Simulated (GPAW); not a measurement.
CdI2 (P-3m1), treated twice.

```xyz
3
Lattice="4.2440 0.0000 0.0000 -2.1220 3.6754 0.0000 0.0000 0.0000 6.8590" Properties=species:S:1:pos:R:3 pbc="T T T"
Cd    0.0000    0.0000    0.0000
I     0.0000    2.4503    1.7093
I     2.1220    1.2251    5.1497
```

The cell and positions come from the Crystallography Open Database and are kept as given unless a step says otherwise. Spin-orbit coupling is left out unless a run names it.

The first (GPAW, G0W0 on PBE, PAW, 3×3×2 mesh, 127 bands, screening to 65 eV, Godby-Needs plasmon pole) moved the gap on the mesh from 2.50 eV to 3.74 eV.

Question: What gap does the second give (GPAW, G0W0 with rALDA vertex on PBE, PAW, 3×3×2 mesh, 59 bands, screening to 39 eV, Godby-Needs plasmon pole)?

3.88 eV, that is +0.14 eV from the first. 

These stock PAW sets were not made for GW; the filled d or f shell of I lies in the frozen core, which bears on start and correction.

In the G0W0 with rALDA vertex run levels were corrected at 2 k points alone, so a gap called «on the mesh» is the least over those, and an edge elsewhere would be missed.

Wall times in the study that this comes from, which may hold more runs than are used here (GPAW, PBE, CdI2, 3 atoms, k-mesh 3×3×2, cutoff 450 eV), all on 4 MPI ranks of Arm Neoverse V1, shared host:

| run | bands | screening cutoff | frequencies | wall time |
| --- | --- | --- | --- | --- |
| states at fixed density | 137 | – | – | 26 s |
| GW | 127 | 65 eV | plasmon pole | 84 s |
| GW | 59 | 39 eV | plasmon pole | 23 s |

Each time is that of one step. Some steps read the files of earlier runs, which need not all be listed here.

[Paths, hosts, dates, memory and timing lines, banners, echoed tables and standing remarks are left out of the program output.]

[Logs are printed without paths, hosts, clocks, repeated set-up lines and the standing remarks that a program may print on its own settings, such as how far it seeks lower states.]

[Runs of the session that timed out or met a known fault of the program may be left out.]

[Hosts, paths, dates, database ids (printed as entryN), source tags and the programs' standing remarks are cut or masked in the printed files.]
